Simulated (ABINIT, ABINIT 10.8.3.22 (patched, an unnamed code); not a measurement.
# A GW chain in ABINIT: AlAs (F-43m)

Wanted: ground state, empty states, screening and self-energy for AlAs (F-43m).

Method: LDA and many-body steps on it, plane waves, in ABINIT 10.8.3.22 (patched build).

**Experimental background.**

- Gap 3.018 eV: lowest direct gap at Gamma; earlier measurement quoted from literature, technique not stated; 300 K; bulk crystal (pure AlAs, literature value used as model input) (quoted in “Simultaneous Measurement of Mid-Infrared Refractive Indices in Thin-Film Heterostructures: Methodology and Results for GaAs/AlGaAs”, 2023, arxiv:2301.08293).

### Step 1. Starting point

It takes space group F-43m (No. 216, cubic). Conventional cell: a = 5.661 Å, b = 5.661 Å, c = 5.661 Å, α = 90.00°, β = 90.00°, γ = 90.00°. Nearest to Al lie 4 As at 2.45 Å. As has 4 Al at 2.45 Å nearest. Farther neighbours are not listed.

The cell and positions come from the Crystallography Open Database and are kept as given unless a step says otherwise.

### Step 2. Ground state

This step: ABINIT 10.8.3.22 (patched build); DFT, LDA, plane waves, norm-conserving pseudopotentials.

The ground-state density comes first.

run.abi

```
acell 3*1.0 Angstrom
rprim 
  -0.000000000000 2.830400000000 2.830400000000
  2.830400000000 0.000000000000 2.830400000000
  2.830400000000 2.830400000000 0.000000000000
ntypat 2
znucl 13 33
natom 2
typat 1 2
xred 
  0.000000000000 0.000000000000 0.000000000000
  0.250000000000 0.250000000000 0.250000000000
pp_dirpath "pseudos"
pseudos "Al.upf, As.upf"
ecut 34
ngkpt 6 6 6
nshiftk 1
shiftk 0 0 0
kptopt 1
chksymbreak 0
nband 14
occopt 1
tolvrs 1e-10
nstep 60
prtwf 0
optforces 0
optstress 0
indata_prefix "in"
outdata_prefix "out"
tmpdata_prefix "tmp"
```

Launch:

```console
> abinit run.abi > log
```

Numbers of over 12 decimals in the logs are rounded to 6 here.

What it wrote:

```text
.Version 10.8.3.22 of ABINIT. v10.8.2 released Aug 2026.

 Symmetries : space group F-4 3 m (#216); Bravais cF (face-center cubic)
================================================================================
 Values of the parameters that define the memory need of the present run
     intxc =       0    ionmov =       0      iscf =       7    lmnmax =       6
     lnmax =       6     mgfft =      40  mpssoang =       3    mqgrid =    3001
     natom =       2  nloc_mem =       1    nspden =       1   nspinor =       1
    nsppol =       1      nsym =      24    n1xccc =    2501    ntypat =       2
    occopt =       1   xclevel =       1
-    mband =          14        mffmem =           1         mkmem =          16
       mpw =        2909          nfft =       64000          nkpt =          16
================================================================================
  Rough estimation (10% accuracy) of disk space for files :
================================================================================

--------------------------------------------------------------------------------
------------- Echo of variables that govern the present computation ------------
--------------------------------------------------------------------------------
 -outvars: echo values of preprocessed input variables --------
            acell      1.8897261259E+00  1.8897261259E+00  1.8897261259E+00 Bohr

      chksymbreak           0
             ecut      3.40000000E+01 Hartree
-          fftalg         112

              ixc       -1012
              kpt      0.00000000E+00  0.00000000E+00  0.00000000E+00
                       1.66666667E-01  0.00000000E+00  0.00000000E+00
                       3.33333333E-01  0.00000000E+00  0.00000000E+00
                       5.00000000E-01  0.00000000E+00  0.00000000E+00
                       1.66666667E-01  1.66666667E-01  0.00000000E+00
                       3.33333333E-01  1.66666667E-01  0.00000000E+00
                       5.00000000E-01  1.66666667E-01  0.00000000E+00
                      -3.33333333E-01  1.66666667E-01  0.00000000E+00
                      -1.66666667E-01  1.66666667E-01  0.00000000E+00
   [... 5 further rows ...]
                      -3.33333333E-01  3.33333333E-01  1.66666667E-01
                      -3.33333333E-01  5.00000000E-01  1.66666667E-01
         kptrlatt        6    0    0      0    6    0      0    0    6
          kptrlen      4.53850618E+01
P           mkmem          16
            natom           2
            nband          14
            ngfft          40      40      40
             nkpt          16
            nstep          60
             nsym          24
           ntypat           2
              occ      2.000000  2.000000  2.000000  2.000000  2.000000  2.000000
                       2.000000  2.000000  2.000000  0.000000  0.000000  0.000000
                       0.000000  0.000000
        optforces           0
        optstress           0
            prtwf           0
            rprim     -0.0000000000E+00  2.8304000000E+00  2.8304000000E+00
[...]
spgroup         216

           tolvrs      1.00000000E-10

             xred      0.0000000000E+00  0.0000000000E+00  0.0000000000E+00
[...]
znucl       13.00000   33.00000

================================================================================

 chkinp: Checking input parameters for consistency.

================================================================================
== DATASET  1 ==================================================================
-   mpi_nproc: 1, omp_nthreads: -1 (-1 if OMP is not activated)

--- !DatasetInfo
iteration_state: {dtset: 1, }
dimensions: {natom: 2, nkpt: 16, mband: 14, nsppol: 1, nspinor: 1, nspden: 1, mpw: 2909, }
cutoff_energies: {ecut:  34.0, pawecutdg:  -1.0, }
electrons: {nelect:   1.80000000E+01, charge:   0.00000000E+00, occopt:   1.00000000E+00, tsmear:   1.00000000E-02, }

 Real(R)+Recip(G) space primitive vectors, cartesian coordinates (Bohr,Bohr^-1):
 R(1)=  0.0000000  5.3486808  5.3486808  G(1)= -0.0934810  0.0934810  0.0934810
 R(2)=  5.3486808  0.0000000  5.3486808  G(2)=  0.0934810 -0.0934810  0.0934810
 R(3)=  5.3486808  5.3486808  0.0000000  G(3)=  0.0934810  0.0934810 -0.0934810
 Unit cell volume ucvol=  3.0603426E+02 bohr^3
 Angles (23,13,12)=  6.00000000E+01  6.00000000E+01  6.00000000E+01 degrees

 getcut: wavevector=  0.0000  0.0000  0.0000  ngfft=  40  40  40
         ecut(hartree)=     34.000   => boxcut(ratio)=   2.01462

--- Pseudopotential description ------------------------------------------------
- Al Generated using ONCVPSP code by D. R. Hamann
- 13.00000   3.00000  180309                  znucl, zion, pspdat
12 -1012 2 -1 1854                            pspcod,pspxc,lmax,lloc,mmax
     nproj     2     2     2
  pspatm : epsatm=    0.57439143
         --- l  ekb(1:nproj) -->
[...]
pspatm: atomic psp has been read  and splines computed

- As Generated using ONCVPSP code by D. R. Hamann
- 33.00000  15.00000  180309                  znucl, zion, pspdat
12 -1012 2 -1 1326                            pspcod,pspxc,lmax,lloc,mmax
     nproj     2     2     2
  pspatm : epsatm=   28.05037194
         --- l  ekb(1:nproj) -->
[...]
2   -9.901684   -4.018623
 pspatm: atomic psp has been read  and splines computed

   5.15245741E+02                                ecore*ucvol(ha*bohr**3)
--------------------------------------------------------------------------------

_setup2: Arith. and geom. avg. npw (full set) are    2900.005    2899.988

================================================================================

--- !BeginCycle
iteration_state: {dtset: 1, }
solver: {iscf: 7, nstep: 60, nline: 4, wfoptalg: 0, }
tolerances: {tolvrs: 1.00E-10, }

     iter   Etot(hartree)      deltaE(h)  residm     vres2
 ETOT  1  -107.46170568116    -1.075E+02 1.423E+00 2.177E+01
 ETOT  2  -108.35627685261    -8.946E-01 5.245E-02 3.720E+01
 ETOT  3  -108.36269989926    -6.423E-03 8.683E-03 6.991E+00
 ETOT  4  -108.36414795228    -1.448E-03 4.280E-03 2.029E-02
 ETOT  5  -108.36415183941    -3.887E-06 3.374E-03 2.601E-03
 ETOT  6  -108.36415220582    -3.664E-07 1.154E-03 6.093E-04
 ETOT  7  -108.36415231861    -1.128E-07 1.252E-03 8.411E-06
 ETOT  8  -108.36415232016    -1.559E-09 2.823E-04 3.489E-08
 ETOT  9  -108.36415232018    -1.435E-11 2.588E-04 1.782E-10
 ETOT 10  -108.36415232018     2.501E-12 5.482E-05 4.197E-13

 At SCF step   10       vres2   =  4.20E-13 < tolvrs=  1.00E-10 =>converged.

--- !ResultsGS
iteration_state: {dtset: 1, }
comment   : Summary of ground state results
lattice_vectors:
- [ -0.0000000,   5.3486808,   5.3486808, ]
- [  5.3486808,   0.0000000,   5.3486808, ]
- [  5.3486808,   5.3486808,   0.0000000, ]
lattice_lengths: [   7.56418,    7.56418,    7.56418, ]
lattice_angles: [ 60.000,  60.000,  60.000, ] # degrees, (23, 13, 12)
lattice_volume:   3.0603426E+02
convergence: {deltae:  2.501E-12, res2:  4.197E-13, residm:  5.482E-05, diffor:  0.000E+00, }
etotal    :  -1.08364152E+02
entropy   :   0.00000000E+00
fermie    :   1.36295806E-01
cartesian_stress_tensor: null
pressure_GPa: null
xred      :
- [  0.0000E+00,   0.0000E+00,   0.0000E+00, Al]
- [  2.5000E-01,   2.5000E-01,   2.5000E-01, As]
cartesian_forces: null
force_length_stats: {min: null, max: null, mean: null, }

 Integrated electronic density in atomic spheres:
 ------------------------------------------------
 Atom  Sphere_radius  Integrated_density
    1        2.00000          0.89766213
    2        2.00000         12.43672547
================================================================================

 ----iterations are completed or convergence reached----

 Mean square residual over all n,k,spin=   37.836E-08; max=  54.819E-06
 reduced coordinates (array xred) for    2 atoms
       0.000000000000      0.000000000000      0.000000000000
       0.250000000000      0.250000000000      0.250000000000
 rms dE/dt=  0.0000E+00; max dE/dt=  0.0000E+00; dE/dt below (all hartree)
    1       0.000000000000      0.000000000000      0.000000000000
    2       0.000000000000      0.000000000000      0.000000000000

 cartesian coordinates (angstrom) at end:
    1      0.000000     0.000000     0.000000
    2      1.415200     1.415200     1.415200
 length scales=  1.889726125908  1.889726125908  1.889726125908 bohr
              =  1.000000000000  1.000000000000  1.000000000000 angstroms
 prteigrs : about to open file out_EIG
 Fermi (or HOMO) energy (hartree) =   0.13630   Average Vxc (hartree)=  -0.35131
 Eigenvalues (hartree) for nkpt=  16  k points:
 kpt#   1, nband= 14, wtk=  0.00463, kpt=  0.0000  0.0000  0.0000 (reduced coord)
  -1.13540   -1.13540   -1.13540   -1.13497   -1.13497   -0.30167    0.13630    0.13630
   0.13630    0.20372    0.29299    0.29299    0.29299    0.45382
 prteigrs : prtvol=0 or 1, do not print more k-points.

--- !EnergyTerms
iteration_state     : {dtset: 1, }
comment             : Components of total free energy in Hartree
kinetic             :  7.68045995159484E+01
hartree             :  3.74650109435328E+01
xc                  : -2.44878598187594E+01
Ewald energy        : -5.35193629854688E+01
psp_core            :  1.68362112340725E+00
local_psp           : -9.59838251924781E+01
non_local_psp       : -5.03263359063585E+01
total_energy        : -1.08364152320176E+02
total_energy_eV     : -2.94873880400264E+03
band_energy         : -1.16408671593748E+01

== END DATASET(S) ==============================================================
================================================================================

 -outvars: echo values of variables after computation  --------
           etotal     -1.0836415232E+02
            nband          14
             nkpt          16
          spgroup         216
 [... the other variables as echoed above ...]

 Calculation completed.
```

Wall time 28 s (1 MPI rank of Intel Xeon Platinum 8375C at 2.90GHz (Ice Lake), shared host); peak memory 0.08 GiB.

Numbers from this step:

```yaml
total_energy: -2948.7388 eV
gap: 1.351 eV
k_of_the_valence_top: 0, 0, 0
k_of_the_conduction_bottom: 0.5, 0.5, 0
least_direct_gap: 1.835 eV
```

The gap is indirect, with the least direct gap 0.48 eV higher.

(Continued in part 2 of 3.)

[Paths, hosts, dates, memory and timing lines, banners, echoed tables and standing remarks are left out of the program output.]

[Logs are printed without paths, hosts, clocks, repeated set-up lines and the standing remarks that a program may print on its own settings, such as how far it seeks lower states.]

[Runs of the session that timed out or met a known fault of the program may be left out.]

[Hosts, paths, dates, database ids (printed as entryN), source tags and the programs' standing remarks are cut or masked in the printed files.]

[G0W0 gaps are taken among the corrected bands and points alone; a level outside them can change the order at an edge.]

[Where the unnamed code stands beside ABINIT at settings called matched, ABINIT's density can come from a denser mesh and the files from another edition; pairs whose starting gaps differed by over 0.03 eV were left out, so agreement reads better than it is.]
